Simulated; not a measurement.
# Quasiparticle gap of CdBr2 (layers cut from the bulk crystal), part 2 of 2

Wanted: the gap of CdBr2 (layers cut from the bulk crystal) with a many-body correction, and the time that it takes.

PBEsol, then G0W0 on it, plane waves, PAW. Known limits of the many-body steps: finite bands, screening cutoff and k mesh; no spin-orbit coupling in G0W0; d shells not analysed; screening cutoff under 40 eV in some runs.

So far. Step 3 (Bands along the symmetry lines): Over mesh and path the gap is 3.351 eV, direct, at k = Γ.

### 4. G0W0 on the 6×6×1 mesh

G0W0 replaces the xc potential by a self-energy built once from the orbitals of the start. Levels are corrected in the window of bands that the input names, at points of the mesh.

This step: G0W0 on PBEsol, plane waves, PAW.

input.yaml reads:

```yaml
crystal:
  lattice:
    - [3.9154684007, 0.0, 0.0]
    - [-1.9577342004, 3.3908951027, 0.0]
    - [0.0, 0.0, 29.5]
  atoms:
    - { symbol: Br, position: [0.0, 0.0, 0.446605206] }
    - { symbol: Cd, position: [0.3333333333, 0.6666666667, 0.5] }
    - { symbol: Br, position: [0.6666666667, 0.3333333333, 0.553394794] }
  periodic: [true, true, false]
kpoints:
  mp_grid: { grid: [6, 6, 1] }
hamiltonian:
  xc: pbesol
scf:
  occupations: { method: fixed }
  convergence: { dr2_threshold: 1.0e-10 }
gw:
  n_empty_bands: 466
  ecut_chi: 65.0
  qp_bands: [v2, c2]
  qp_kpoints: band_edges
  screening: { model: contour_deformation }
```

Command:

```sh
> dft run input.yaml --threads 4 --pin off --max-ram 17510MiB --backend cpu --events-out ev --progress --plain --runs-dir out
```

Numbers of over 12 decimals in the logs are rounded to 6 here.

What it wrote:

```text
[...]
Crystal: 3 atoms, lattice volume = 391.670 Å³
Basis set: ecut = 420 eV, 7755 PW (Γ)
Bands: 21, of which v1, the nominal top of the filled ones, is band 17 counted from 1 (16 counted from 0)
Symmetry: 12 space group operations
[...]
k-points: 7 of 36
[...]
SCF iter   1: F=—  HF=-13659.561608 eV  |F-HF|=—  |Δ(HF+E_count)|=         —  Δρ=1.61e-3  dr2=1.19e-2  ethr=1.77e-3  ⟨swp⟩=7.9  Hψ=894  notcnv=0  defer=15
[...]
SCF iter   8: F=-13659.559979 eV  HF=-13659.559979 eV  |F-HF|=4.00e-11  |Δ(HF+E_count)|=  6.58e-10  Δρ=2.06e-7  dr2=8.14e-11  ethr=1.00e-12  ⟨swp⟩=17.4  Hψ=1239  notcnv=0
SCF 1 converged in 8 iterations: F = -13659.559979 eV  dr2 = 8.14e-11
[...]
G₀W₀ screening: q 1/7
[... further progress lines ...]
SCF converged after 8 iterations
Free energy (F): -13659.559979 eV
[...]
Internal energy: -13659.559979 eV  (E = F + TS)
E sigma→0 (E₀):  -13659.559979 eV
Fermi energy:    -7.096912 eV
[...]
--- Band table (eV; the first three rows and the last of 7) ---
  k-point 0: bands = [... 13 lower, -7.5651, -7.5651, -7.0969, -7.0969, -3.7457, -1.8498 (-1.8498°), -0.2753, -0.1682]
  k-point 1: bands = [... 13 lower, -7.9353, -7.8265, -7.7588, -7.1449, -3.0352, -0.9825 (-0.9825°), -0.1698, 0.0236]
  k-point 2: bands = [... 13 lower, -8.5886, -8.3104, -7.5967, -7.2322, -2.9673, -1.0532, 0.6096, 0.9190]
  k-point 6: bands = [... 13 lower, -9.4580, -9.1786, -7.6421, -7.6421, -2.6606, 0.2223, 0.2223, 2.1262]
  ° read free of the cell's end (the report's vacuum.weakly_bound_levels)
--- G₀W₀: contour deformation, 6 samples at zero and on the imaginary axis and 3 off it, 36 q-points, 466 empty bands' worth ---
  eigenvalues of the whole cell's RPA ε∞ on this k-mesh (on a slab, of 1 + 4πα/V) = 1.1508, 1.6967, 1.6967; static W/v taken at q = 0 is 0.724688
  bands read: the sum over 483 bands ends inside a degenerate multiplet in 1 slot, whose members it reads at an even weight; the widest, k=0: bands 483 to 484 (counted from 1) at 1/2 each
  gw.qp_kpoints: band_edges: 7 of 7 stored k-points solved, in 1 pass; an edge of the gap read off the rows below is read off those points alone
    ik  band        ε_KS         Σx   Σc(E_QP)       V_xc       Z   E_QP_lin       E_QP  E_QP is
     0    16     -7.0969   -21.5413     2.3164   -18.1254  0.7839    -8.2170    -8.1963  root
     0    17     -7.0969   -21.5413     2.3164   -18.1254  0.7839    -8.2170    -8.1963  root
     0    18     -3.7457    -9.3467    -2.9224   -13.3964  0.8290    -2.6053    -2.6184  root
     0    19     -1.8498    -5.9921    -3.2591   -10.2861  0.8348    -0.8018    -0.8149  root
     1    16     -7.7588   -20.3357     2.4083   -16.7358  0.7779    -8.9793    -8.9503  root
     1    17     -7.1449   -21.2510     2.3074   -17.8379  0.7831    -8.2716    -8.2504  root
     1    18     -3.0352   -10.4457    -3.0916   -14.7986  0.8181    -1.7547    -1.7739  root
     1    19     -0.9825    -5.9586    -3.2475   -10.2414  0.8315     0.0683     0.0527  root
     2    16     -7.5967   -20.5322     2.4564   -16.8595  0.7778    -8.8427    -8.8130  root
     2    17     -7.2322   -21.2399     2.3443   -17.7707  0.7821    -8.3795    -8.3570  root
     2    18     -2.9673   -10.0312    -3.2990   -14.6413  0.8155    -1.6347    -1.6563  root
     2    19     -1.0532    -5.8946    -3.2329   -10.1726  0.8322     0.0072    -0.0082  root
     3    16     -7.4873   -21.0409     2.4656   -17.3665  0.7796    -8.7246    -8.6961  root
     3    17     -7.2730   -21.3191     2.3689   -17.8159  0.7818    -8.4304    -8.4073  root
     3    18     -3.3351    -9.4589    -3.2106   -13.9238  0.8203    -2.0625    -2.0810  root
     3    19     -1.1307    -6.1957    -3.3025   -10.5826  0.8293    -0.0305    -0.0464  root
     4    16     -7.6171   -20.6665     2.3974   -17.0992  0.7787    -8.8138    -8.7870  root
     4    17     -7.4698   -20.5797     2.3897   -17.0111  0.7796    -8.6753    -8.6487  root
     4    18     -2.6287   -10.9748    -3.3598   -15.7172  0.8090    -1.2199    -1.2462  root
     4    19     -0.3294    -5.3360    -3.0122    -9.3162  0.8359     0.6539     0.6385  root
     5    16     -7.6870   -20.6566     2.4520   -17.0092  0.7773    -8.9113    -8.8823  root
     5    17     -7.4391   -20.9483     2.4300   -17.3284  0.7799    -8.6562    -8.6291  root
     5    18     -2.8509   -10.2437    -3.3133   -14.8937  0.8131    -1.4910    -1.5143  root
     5    19     -0.3973    -6.6234    -3.3867   -11.1462  0.8220     0.7608     0.7387  root
     6    16     -7.6421   -20.6727     2.4710   -16.9931  0.7772    -8.8803    -8.8507  root
     6    17     -7.6421   -20.6727     2.4710   -16.9931  0.7772    -8.8803    -8.8507  root
     6    18     -2.6606   -10.4064    -3.3765   -15.1525  0.8104    -1.2653    -1.2911  root
     6    19      0.2223    -6.7471    -3.5403   -11.4669  0.8121     1.4276     1.4018  root
```

The job ended after 2.4 min (4 threads of Arm Neoverse V2, shared host; peak memory 3 GiB; 9.4 min of CPU time).

This step gave:

| Item | Value |
| --- | --- |
| bands summed | 483 |
| plane waves in the screening matrix | 501 |
| q-points in the mesh | 36 |
| G0W0 gap over the corrected points | 5.578 eV |
| k of the valence top | 0, 0, 0 |
| k of the conduction bottom | 0, 0, 0 |
| starting gap on the mesh | 3.351 eV |
| Z at the valence top | 0.7839 |
| Z at the conduction bottom | 0.8290 |
| least direct G0W0 gap over the corrected points | 5.578 eV |

Over all 7 irreducible mesh points the G0W0 gap is 5.578 eV, direct, at k = Γ. The PBEsol gap of this run on the mesh is 3.351 eV. The two states that bound the G0W0 gap lie that far apart at the start, so the correction of the gap is 5.578 − 3.351 = +2.227 eV.

Labels follow the order of the start: v1 is the top filled band, c1 the lowest empty one; levels that stay degenerate share a row, the window can cut a multiplet, doubted levels are not marked in this list, bands outside the window were not corrected, and the list may be a part of the corrected levels. Levels before and after the correction, in eV, zero at the valence-band top of each column:

```tsv
	conduction bottom	valence top
Kohn-Sham	3.35	0.00
G0W0	5.58	0.00
```

```tsv
	level	occupation	energy (eV)
Kohn-Sham	Γ v2-v1	2	0.000
Kohn-Sham	Γ c1	0	3.351
Kohn-Sham	Γ c2	0	5.247
G0W0	Γ v2-v1	2	0.000
G0W0	Γ c1	0	5.578
G0W0	Γ c2	0	7.381
```

The parts of the quasiparticle energy for the two states that bound the G0W0 gap, in eV on the run's own scale (QP = start + Σx + Σc − Vxc, with Σc at the quasiparticle energy):

```tsv
edge	k	band	start	Σx	Σc	Vxc	Z	QP
valence top	Γ	16	−7.097	−21.541	2.316	−18.125	0.784	−8.196
conduction bottom	Γ	18	−3.746	−9.347	−2.922	−13.396	0.829	−2.618
```

### 5. Spin-orbit coupling in PBEsol

This run has two-component orbitals with spin-orbit coupling.

This step: DFT, PBEsol with spin-orbit coupling, plane waves, PAW.

input.yaml, the sections that differ from step 4:

```yaml
kpoints:
  mp_grid: { grid: [6, 6, 1] }
  band_path:
    path: [[0.0, 0.0, 0.0], [0.5, 0.0, 0.0], [0.3333333333, 0.3333333333, 0.0]]
    npoints: 1
scf:
  occupations: { method: fixed }
  n_extra_bands: 10
magnetization:
  noncollinear: true
  spin_orbit: true
output:
  eigenvalues: true
  forces: true
  stress: true
# crystal, hamiltonian: as in step 4
# gw: removed
```

What it wrote:

```text
[...]
non-collinear run that drives no moment, with spin-orbit: no starting moment large enough to seed its density (crystal.atoms[].spin), no starting occupations that ask for one, no magnetisation constraint and no magnetic field, so the semilocal B_xc is pinned to zero
Crystal: 3 atoms, lattice volume = 391.670 Å³
Basis set: ecut = 420 eV, 7755 PW (Γ), exchange–correlation on 54×54×400 points (8 copies of the dense FFT grid, shifted against one another)
Bands: 44, of which v1, the nominal top of the filled ones, is band 34 counted from 1 (33 counted from 0)
Symmetry: 12 space group operations + 12 with time reversal
[...]
k-points: 7 of 36
Projection manifold: j_resolved (fully-relativistic pseudo-atomic orbitals)
[...]
SCF iter   1: F=—  HF=-13663.339051 eV  |F-HF|=—  |Δ(HF+E_count)|=         —  Δρ=1.19e-2  dr2=1.34e0  dr2_m=0.00e0 (ungated)  ethr=3.10e-3  |M|=0.00e0 ∫|m|=0.00e0 μB  |m|>n=0.0e0 m-floor=0.0e0 τ_xc=0.0e0  β_m=0.30  ⟨swp⟩=11.1  Hψ=789  notcnv=0  defer=42
[...]
SCF iter   8: F=-13662.905344 eV  HF=-13662.905344 eV  |F-HF|=9.45e-9  |Δ(HF+E_count)|=   8.97e-9  Δρ=1.38e-6  dr2=1.29e-8  dr2_m=0.00e0 (ungated)  ethr=2.94e-10  |M|=0.00e0 ∫|m|=0.00e0 μB  |m|>n=0.0e0 m-floor=0.0e0 τ_xc=0.0e0  ⟨swp⟩=32.6  Hψ=1584  notcnv=0
SCF 1 converged in 8 iterations: F = -13662.905344 eV  dr2 = 1.29e-8
[...]
SCF converged after 8 iterations
Magnetization: |M| = 0.0000 μB,  M = (+0.0000, +0.0000, +0.0000) μB
Absolute magnetization: 0.0000 μB (∫|m|)
  site 0: m = (+0.0000, +0.0000, +0.0000) μB, |m| = 0.0000 μB  (R = 1.14 Å)
  site 1: m = (+0.0000, +0.0000, +0.0000) μB, |m| = 0.0000 μB  (R = 1.14 Å)
  site 2: m = (+0.0000, +0.0000, +0.0000) μB, |m| = 0.0000 μB  (R = 1.14 Å)
Free energy (F): -13662.905344 eV
[...]
Internal energy: -13662.905344 eV  (E = F + TS)
E sigma→0 (E₀):  -13662.905344 eV
Fermi energy:    -6.931803 eV
[...]
--- Forces (eV/Å), atoms counted from 1 ---
  atom   1  Br    -0.00000000    -0.00000000    -0.03439585
  atom   2  Cd     0.00000000     0.00000000     0.00000000
  atom   3  Br     0.00000000     0.00000000     0.03439585
  max |Σ_I F_I| component: 1.85e-17 eV/Å
--- 2D stress c σ (N/m, compression-positive) ---
        0.597294       0.000000       0.000000
        0.000000       0.597294       0.000000
        0.000000       0.000000       0.000000
  P = ½ c Tr σ = 0.5973 N/m
--- Band table (eV; the first three rows and the last of 7) ---
  k-point 0: bands = [... 30 lower, -7.2607, -7.2607, -6.9318, -6.9318, -3.7377, -3.7377, -1.8567 (-1.8567°), -1.8567 (-1.8567°), ... 6 higher]
  k-point 1: bands = [... 30 lower, -7.6520, -7.6520, -7.1126, -7.1126, -3.0282, -3.0282, -0.9941 (-0.9941°), -0.9941 (-0.9941°), ... 6 higher]
  k-point 2: bands = [... 30 lower, -7.6353, -7.6353, -7.1784, -7.1784, -2.9615, -2.9615, -1.0583, -1.0583, ... 6 higher]
  k-point 6: bands = [... 30 lower, -7.6760, -7.6760, -7.5819, -7.5819, -2.6567, -2.6567, 0.1686, 0.1686, ... 6 higher]
  ° read free of the cell's end (the report's vacuum.weakly_bound_levels)
```

Wall time 8.9 s (4 threads); peak memory 1.3 GiB; 34 s of CPU time.

Numbers from this step:

```yaml
gap: 3.194 eV
valence_top_at: Γ
conduction_bottom_at: Γ
least_direct_gap: 3.194 eV
cell_height: 29.5 Å
thickness_between_outer_atoms: 3.150 Å
ionisation_potential_top_face: 6.932 eV
electron_affinity_top_face: 3.738 eV
```

Over mesh and listed points the gap is 3.194 eV, direct, at k = Γ. PBEsol+SOC against PBEsol: 3.194 − 3.351 = −0.157 eV, with the same mesh, set of files (read in its fully relativistic form for the spin-orbit run) and cutoff, and both edges at the same k points. The spin-orbit run sees mesh and listed points alone, so its gap is an upper bound: the coupling can move an edge off these points, and the change over the zone, its sign included where it is small, is not known.

### 6. The runs together

Each gap is the least one over the points named; times are wall times on shared hosts, not benchmarks. A G0W0 time includes the run's own self-consistent start. Runs with listed points see these and the mesh alone, so an edge that moves elsewhere is missed. Rows marked * are further runs, not shown as steps, whose inputs differ from the G0W0 step on the same start in the columns given; solver thresholds can differ too.

```tsv
level	mesh	files, cutoff	bands summed, screening	points	gap (eV)	valence top	conduction bottom	least direct gap (eV)	time
PBEsol	6×6×1	soft_2 PAW, 420 eV	-	mesh and path	3.351	Γ	Γ	3.351	2.7 s
PBEsol+SOC	6×6×1	soft_2 PAW, 420 eV	-	mesh and listed points	3.194	Γ	Γ	3.194	8.9 s
G0W0@PBEsol*	6×6×1	soft_2 PAW, 420 eV	209, 36 eV	all 7 irreducible mesh points	5.606	Γ	Γ	5.606	31 s
G0W0@PBEsol	6×6×1	soft_2 PAW, 420 eV	483, 65 eV	all 7 irreducible mesh points	5.578	Γ	Γ	5.578	2.4 min
```

### 7. Results

```json
{
  "PBEsol gap over mesh and path": "3.351 eV, direct, at k = Γ",
  "G0W0@PBEsol gap over all 7 irreducible mesh points": "5.578 eV, direct, at k = Γ",
  "PBEsol+SOC gap over mesh and listed points": "3.194 eV",
  "GW settings": "6×6×1 mesh, 466 empty bands, screening to 65 eV",
  "known limits": "finite bands, screening cutoff and k mesh; no spin-orbit coupling in G0W0; d shells not analysed; screening cutoff under 40 eV in some runs"
}
```

Over all 7 irreducible mesh points the G0W0 gap is 5.578 eV, direct, at k = Γ. The PBEsol gap of this run on the mesh is 3.351 eV. The two states that bound the G0W0 gap lie that far apart at the start, so the correction of the gap is 5.578 − 3.351 = +2.227 eV. The valence state moves by −8.196 − (−7.097) = −1.099 eV and the conduction state by −2.618 − (−3.746) = +1.128 eV, on the run's own scale; with 209 bands the edge states move by −0.894 and +1.361 eV, so the split between the edges depends on the bands and cutoff. Both edges that PBEsol shows over mesh and path lie at k points where levels were corrected. Levels at other points were not corrected, so a lower G0W0 gap elsewhere in the zone is not ruled out. From 209 bands and 36 eV to 483 bands and 65 eV the gap moves by 5.578 − 5.606 = −0.028 eV; bands and screening cutoff rise together, so their parts are not told apart. Two runs can't test a law of convergence, so the limit is not known. PBEsol+SOC against PBEsol: 3.194 − 3.351 = −0.157 eV, with the same mesh, set of files (read in its fully relativistic form for the spin-orbit run) and cutoff, and both edges at the same k points. The spin-orbit run sees mesh and listed points alone, so its gap is an upper bound: the coupling can move an edge off these points, and the change over the zone, its sign included where it is small, is not known. What spin-orbit coupling does to the G0W0 levels was not computed, so no sum with the G0W0 gap is formed. The G0W0 runs are scalar-relativistic. One-shot GW is known to converge slowly in bands for compounds with shallow d shells. The cell holds Cd; the filling of the d shell and its place against the gap were not analysed here. No pair of G0W0 runs that differ in the mesh alone is shown (6×6×1 is a supercell whose nearest images lie 23 Å apart), so the error from the mesh is not known here. G0W0 is shown with one set of atomic data (soft_2 PAW), so the error from the files is not known here. A screening cutoff under 40 eV is crude: G0W0@PBEsol with 209 bands at 36 eV.

[Paths, hosts, dates, memory and timing lines, banners, echoed tables and standing remarks are left out of the program output.]

[Logs are printed without paths, hosts, clocks, repeated set-up lines and the standing remarks that a program may print on its own settings, such as how far it seeks lower states.]

[Runs of the session that timed out or met a known fault of the program may be left out.]

[Cells called generated may have been cut or substituted from an entry of the Crystallography Open Database or the Materials Project.]

[Hosts, paths, dates, database ids (printed as entryN), source tags and the programs' standing remarks are cut or masked in the printed files.]
